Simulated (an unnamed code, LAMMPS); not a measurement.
**What do other settings change for amorphous Al2O3 (155 atoms)?**

Density of this cell: 2.85 g/cm³. The cell holds 155 atoms: 62 Al and 93 O. Cell: a = 12.259 Å, b = 12.259 Å, c = 12.259 Å, α = 90.0°, β = 90.0°, γ = 90.0°. 155 atoms (62 Al, 93 O) placed at random at 2.85 g/cm³, melted at 5000 K for 10 ps at fixed volume with the Morse and Coulomb pair potential with partial charges (Pedone, Malavasi, Menziani, Cormack and Segre, J. Phys. Chem. B 110, 11780 (2006)). Quenched from 5000 K to 300 K at 20 K/ps and fixed volume, held 5 ps, then minimised at fixed cell.

Geometry: as built.

Reference run: Kohn-Sham DFT, PBE, PAW (set soft_2), plane waves (unnamed code), cutoff 420 eV, Γ point, fixed occupations.

* r.m.s. force component: 0.4307 eV/Å
* pressure: 6.083 GPa
* gap (highest filled to lowest empty level): 2.717 eV
* SCF cycles: 9
* time: 15 s on 4 threads of AMD EPYC 9B45 (Zen 5), shared host

**Question.** The same geometry is run again with each of these changes. How far do the results move, and how long does each run take?
- k-mesh 2×2×2
- dispersion D4
- cutoff 600 eV
- functional HSE06

Differences are against the plane-wave reference (Kohn-Sham DFT, PBE, PAW (set soft_2), plane waves), whose r.m.s. force component is 0.431 eV/Å. Energies are set beside the reference only for runs with its functional, potentials and electron count. The program adds a Pulay correction for the finite basis to its stress, so pressure follows the cutoff otherwise than in a code without one. Times are for 4 threads of AMD EPYC 9B45 (Zen 5), shared host. The reference's time includes ELF and grids, which some other runs skip.

| run | Δ force, r.m.s. (meV/Å) | share of r.m.s. force (%) | Δ energy (meV/atom) | Δ pressure (GPa) | Δ gap (eV) | cycles | time | host memory (GiB) |
| --- | --- | --- | --- | --- | --- | --- | --- | --- |
| reference | - | - | - | - | - | 9 | 15 s | 2.8 |
| k-mesh 2×2×2 | 1.38 | 0.319 | -0.423 | 0.0074 | -0.0022 | 9 | 2.3 min | 7.3 |
| dispersion D4 | 15.5 | 3.61 | - | -2.76 | 0 | 9 | 16 s | 2.7 |
| cutoff 600 eV | 0.651 | 0.151 | -3.52 | 0.0037 | 7.0e-4 | 9 | 21 s | 4.2 |
| functional HSE06 | 93.9 | 21.8 | - | -5.15 | 1.64 | 16 | 3.7 min | 7.2 |

Among the changes of functional, dispersion, potentials or spin set against this reference, functional HSE06 moves the forces most, by 94 meV/Å r.m.s. (22 %). Among numerical settings the force difference runs from 0.65 meV/Å (cutoff 600 eV) to 1.4 meV/Å (k-mesh 2×2×2). The gap changes by +1.64 eV with HSE06. 

[Hosts, paths, dates, database ids (printed as entryN), source tags and the programs' standing remarks are cut or masked in the printed files.]
